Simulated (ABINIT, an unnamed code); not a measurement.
**Quasiparticle gap of SnS2 (Berndtite-2T) in ABINIT**

Wanted: ground state, empty states, screening and self-energy for SnS2 (Berndtite-2T).

Program: ABINIT 10.8.3. Level of theory: PBE and many-body steps on it, plane waves. Results are calculated unless marked as measured.

The database entry behind the starting cell differs from later determinations by our own check (c about 0.5 % short), so it need not match the best structure at ambient conditions.

**1. The starting structure**

The structure is trigonal, space group P-3m1 (No. 164). The conventional cell has a = 3.639 Å, b = 3.639 Å, c = 5.868 Å, α = 90.00°, β = 90.00°, γ = 120.00°. Nearest to Sn lie 6 S at 2.56 Å. Nearest to S lie 3 Sn at 2.56 Å. Farther neighbours and most contacts between anions are not listed.

The cell and positions come from the Crystallography Open Database and are kept as given unless a step says otherwise.

**2. Ground state**

This step: ABINIT 10.8.3; DFT, PBE, plane waves, norm-conserving pseudopotentials.

The ground-state density comes first.

run.abi

```
acell 3*1.0 Angstrom
rprim 
  3.639000000016 -0.000000000004 0.000000000000
  -1.819500000005 3.151466444388 0.000000000000
  0.000000000000 0.000000000000 5.868000000000
ntypat 2
znucl 50 16
natom 3
typat 1 2 2
xred 
  0.000000000000 0.000000000000 0.000000000000
  0.333333333333 0.666666666667 0.250000000000
  0.666666666667 0.333333333333 0.750000000000
pp_dirpath "pseudos"
pseudos "Sn.upf, S.upf"
ecut 38
ngkpt 6 6 4
nshiftk 1
shiftk 0 0 0
kptopt 1
chksymbreak 0
nband 22
occopt 1
tolvrs 1e-10
nstep 60
prtwf 0
optforces 0
optstress 0
indata_prefix "in"
outdata_prefix "out"
tmpdata_prefix "tmp"
```

Command:

```bash
$ OMP_NUM_THREADS=1 mpirun -n 8 abinit run.abi > log
```

Numbers of over 12 decimals in the logs are rounded to 6 here.

The program printed:

```text
.Version 10.8.3 of ABINIT. v10.8.2 released Aug 2026.

 Symmetries : space group P-3 m 1 (#164); Bravais hP (primitive hexag.)
================================================================================
 Values of the parameters that define the memory need of the present run
     intxc =       0    ionmov =       0      iscf =       7    lmnmax =       6
     lnmax =       6     mgfft =      64  mpssoang =       3    mqgrid =    3078
     natom =       3  nloc_mem =       1    nspden =       1   nspinor =       1
    nsppol =       1      nsym =      12    n1xccc =    2501    ntypat =       2
    occopt =       1   xclevel =       2
-    mband =          22        mffmem =           1         mkmem =           3
       mpw =        5137          nfft =      102400          nkpt =          24
================================================================================
  Rough estimation (10% accuracy) of disk space for files :
================================================================================

--------------------------------------------------------------------------------
------------- Echo of variables that govern the present computation ------------
--------------------------------------------------------------------------------
 -outvars: echo values of preprocessed input variables --------
            acell      1.8897261259E+00  1.8897261259E+00  1.8897261259E+00 Bohr

      chksymbreak           0
             ecut      3.80000000E+01 Hartree
-          fftalg         312

              ixc     -101130
              kpt      0.00000000E+00  0.00000000E+00  0.00000000E+00
                       1.66666667E-01  0.00000000E+00  0.00000000E+00
                       3.33333333E-01  0.00000000E+00  0.00000000E+00
                       5.00000000E-01  0.00000000E+00  0.00000000E+00
                       1.66666667E-01  1.66666667E-01  0.00000000E+00
                       3.33333333E-01  1.66666667E-01  0.00000000E+00
                       3.33333333E-01  3.33333333E-01  0.00000000E+00
                       0.00000000E+00  0.00000000E+00  2.50000000E-01
                       1.66666667E-01  0.00000000E+00  2.50000000E-01
   [... 13 further rows ...]
                       3.33333333E-01  1.66666667E-01  5.00000000E-01
                       3.33333333E-01  3.33333333E-01  5.00000000E-01
         kptrlatt        6    0    0      0    6    0      0    0    4
          kptrlen      4.12602802E+01
P           mkmem           3
            natom           3
            nband          22
            ngfft          40      40      64
             nkpt          24
            nstep          60
             nsym          12
           ntypat           2
              occ      2.000000  2.000000  2.000000  2.000000  2.000000  2.000000
                       2.000000  2.000000  2.000000  2.000000  2.000000  2.000000
                       2.000000  2.000000  2.000000  2.000000  2.000000  0.000000
                       0.000000  0.000000  0.000000  0.000000
        optforces           0
        optstress           0
            prtwf           0
            rprim      3.6390000000E+00 -4.0000000000E-12  0.0000000000E+00
[...]
spgroup         164

           tolvrs      1.00000000E-10

             xred      0.0000000000E+00  0.0000000000E+00  0.0000000000E+00
[...]
znucl       50.00000   16.00000

================================================================================

 chkinp: Checking input parameters for consistency.

================================================================================
== DATASET  1 ==================================================================
-   mpi_nproc: 8, omp_nthreads: 1 (-1 if OMP is not activated)

--- !DatasetInfo
iteration_state: {dtset: 1, }
dimensions: {natom: 3, nkpt: 24, mband: 22, nsppol: 1, nspinor: 1, nspden: 1, mpw: 5137, }
cutoff_energies: {ecut:  38.0, pawecutdg:  -1.0, }
electrons: {nelect:   3.40000000E+01, charge:   0.00000000E+00, occopt:   1.00000000E+00, tsmear:   1.00000000E-02, }

 Real(R)+Recip(G) space primitive vectors, cartesian coordinates (Bohr,Bohr^-1):
 R(1)=  6.8767134  0.0000000  0.0000000  G(1)=  0.1454183  0.0839573  0.0000000
 R(2)= -3.4383567  5.9554085  0.0000000  G(2)=  0.0000000  0.1679146  0.0000000
 R(3)=  0.0000000  0.0000000 11.0889129  G(3)=  0.0000000  0.0000000  0.0901802
 Unit cell volume ucvol=  4.5413131E+02 bohr^3
 Angles (23,13,12)=  9.00000000E+01  9.00000000E+01  1.20000000E+02 degrees

 getcut: wavevector=  0.0000  0.0000  0.0000  ngfft=  40  40  64
         ecut(hartree)=     38.000   => boxcut(ratio)=   2.07986

--- Pseudopotential description ------------------------------------------------
- Sn Generated using ONCVPSP code by D. R. Hamann
- 50.00000  22.00000  171031                  znucl, zion, pspdat
12 -101130 2 -1 1628                          pspcod,pspxc,lmax,lloc,mmax
     nproj     2     2     2
  pspatm : epsatm=   27.31087254
         --- l  ekb(1:nproj) -->
[...]
pspatm: atomic psp has been read  and splines computed

- S Generated using ONCVPSP code by D. R. Hamann
- 16.00000   6.00000  220131                  znucl, zion, pspdat
12 -101130 2 -1 1148                          pspcod,pspxc,lmax,lloc,mmax
     nproj     2     2     2
  pspatm : epsatm=    9.04179067
         --- l  ekb(1:nproj) -->
[...]
pspatm: atomic psp has been read  and splines computed

   1.54341143E+03                                ecore*ucvol(ha*bohr**3)
--------------------------------------------------------------------------------

_setup2: Arith. and geom. avg. npw (full set) are    5081.979    5081.955

================================================================================

--- !BeginCycle
iteration_state: {dtset: 1, }
solver: {iscf: 7, nstep: 60, nline: 4, wfoptalg: 0, }
tolerances: {tolvrs: 1.00E-10, }

     iter   Etot(hartree)      deltaE(h)  residm     vres2
 ETOT  1  -243.09559311111    -2.431E+02 3.135E-01 3.177E+02
 ETOT  2  -243.60106327769    -5.055E-01 2.625E-02 7.136E+01
 ETOT  3  -243.60848805331    -7.425E-03 1.358E-03 1.043E+00
 ETOT  4  -243.60855141526    -6.336E-05 9.479E-04 7.128E-02
 ETOT  5  -243.60855426352    -2.848E-06 2.441E-03 2.018E-02
 ETOT  6  -243.60855780929    -3.546E-06 7.757E-04 3.293E-03
 ETOT  7  -243.60855805948    -2.502E-07 1.059E-03 6.558E-05
 ETOT  8  -243.60855806143    -1.949E-09 2.027E-04 2.770E-05
 ETOT  9  -243.60855806284    -1.411E-09 2.233E-04 8.675E-08
 ETOT 10  -243.60855806286    -1.796E-11 5.654E-05 2.955E-09
 ETOT 11  -243.60855806287    -9.635E-12 4.035E-05 5.027E-11

 At SCF step   11       vres2   =  5.03E-11 < tolvrs=  1.00E-10 =>converged.

--- !ResultsGS
iteration_state: {dtset: 1, }
comment   : Summary of ground state results
lattice_vectors:
- [  6.8767134,  -0.0000000,   0.0000000, ]
- [ -3.4383567,   5.9554085,   0.0000000, ]
- [  0.0000000,   0.0000000,  11.0889129, ]
lattice_lengths: [   6.87671,    6.87671,   11.08891, ]
lattice_angles: [ 90.000,  90.000, 120.000, ] # degrees, (23, 13, 12)
lattice_volume:   4.5413131E+02
convergence: {deltae: -9.635E-12, res2:  5.027E-11, residm:  4.035E-05, diffor:  0.000E+00, }
etotal    :  -2.43608558E+02
entropy   :   0.00000000E+00
fermie    :   1.78658555E-01
cartesian_stress_tensor: null
pressure_GPa: null
xred      :
- [  0.0000E+00,   0.0000E+00,   0.0000E+00, Sn]
- [  3.3333E-01,   6.6667E-01,   2.5000E-01,  S]
- [  6.6667E-01,   3.3333E-01,   7.5000E-01,  S]
cartesian_forces: null
force_length_stats: {min: null, max: null, mean: null, }

 Integrated electronic density in atomic spheres:
 ------------------------------------------------
 Atom  Sphere_radius  Integrated_density
[...]
2        2.00000          3.88071447
    3        2.00000          3.88071447
================================================================================

 ----iterations are completed or convergence reached----

 Mean square residual over all n,k,spin=   19.239E-08; max=  40.351E-06
 reduced coordinates (array xred) for    3 atoms
       0.000000000000      0.000000000000      0.000000000000
       0.333333333333      0.666666666667      0.250000000000
       0.666666666667      0.333333333333      0.750000000000
 rms dE/dt=  0.0000E+00; max dE/dt=  0.0000E+00; dE/dt below (all hartree)
    1       0.000000000000      0.000000000000      0.000000000000
    2       0.000000000000      0.000000000000      0.000000000000
    3       0.000000000000      0.000000000000      0.000000000000

 cartesian coordinates (angstrom) at end:
    1      0.000000     0.000000     0.000000
    2      2e-12     2.100978     1.467000
    3      1.819500     1.050489     4.401000
 length scales=  1.889726125908  1.889726125908  1.889726125908 bohr
              =  1.000000000000  1.000000000000  1.000000000000 angstroms
 prteigrs : about to open file out_EIG
 Fermi (or HOMO) energy (hartree) =   0.17866   Average Vxc (hartree)=  -0.36254
 Eigenvalues (hartree) for nkpt=  24  k points:
 kpt#   1, nband= 22, wtk=  0.00694, kpt=  0.0000  0.0000  0.0000 (reduced coord)
  -4.56227   -2.93695   -2.93695   -2.93674   -0.59303   -0.59303   -0.59136   -0.59033
  -0.59033   -0.33160   -0.25474   -0.02983    0.15448    0.15448    0.16447    0.16447
   0.17866    0.25094    0.31295    0.37835    0.37835    0.50567
 prteigrs : prtvol=0 or 1, do not print more k-points.

--- !EnergyTerms
iteration_state     : {dtset: 1, }
comment             : Components of total free energy in Hartree
kinetic             :  8.49631879965579E+01
hartree             :  1.00382262261012E+02
xc                  : -3.33464999965451E+01
Ewald energy        : -1.11605022302957E+02
psp_core            :  3.39860163981790E+00
local_psp           : -2.84323258713377E+02
non_local_psp       : -3.07782894738022E+00
total_energy        : -2.43608558062872E+02
total_energy_eV     : -6.62892656627529E+03
band_energy         : -3.27414052658095E+01

== END DATASET(S) ==============================================================
================================================================================

 -outvars: echo values of variables after computation  --------
           etotal     -2.4360855806E+02
            nband          22
             nkpt          24
          spgroup         164
 [... the other variables as echoed above ...]

 Calculation completed.
```

Elapsed: 28 s, on 8 MPI ranks of Arm Neoverse N1, shared host; peak memory 0.66 GiB; 3.7 min of CPU time.

Numbers from this step:

- total energy: -6628.9266 eV
- gap: 1.461 eV
- k of the valence top: 0, 0, 0
- k of the conduction bottom: 0.5, 0, 0.25
- least direct gap: 1.946 eV

The gap is indirect, with the least direct gap 0.49 eV higher.

(Continued in part 2 of 3.)

[Paths, hosts, dates, memory and timing lines, banners, echoed tables and standing remarks are left out of the program output.]

[Logs are printed without paths, hosts, clocks, repeated set-up lines and the standing remarks that a program may print on its own settings, such as how far it seeks lower states.]

[Runs of the session that timed out or met a known fault of the program may be left out.]

[Hosts, paths, dates, database ids (printed as entryN), source tags and the programs' standing remarks are cut or masked in the printed files.]

[G0W0 gaps are taken among the corrected bands and points alone; a level outside them can change the order at an edge.]

[Where the unnamed code stands beside ABINIT at settings called matched, ABINIT's density can come from a denser mesh and the files from another edition; pairs whose starting gaps differed by over 0.03 eV were left out, so agreement reads better than it is.]
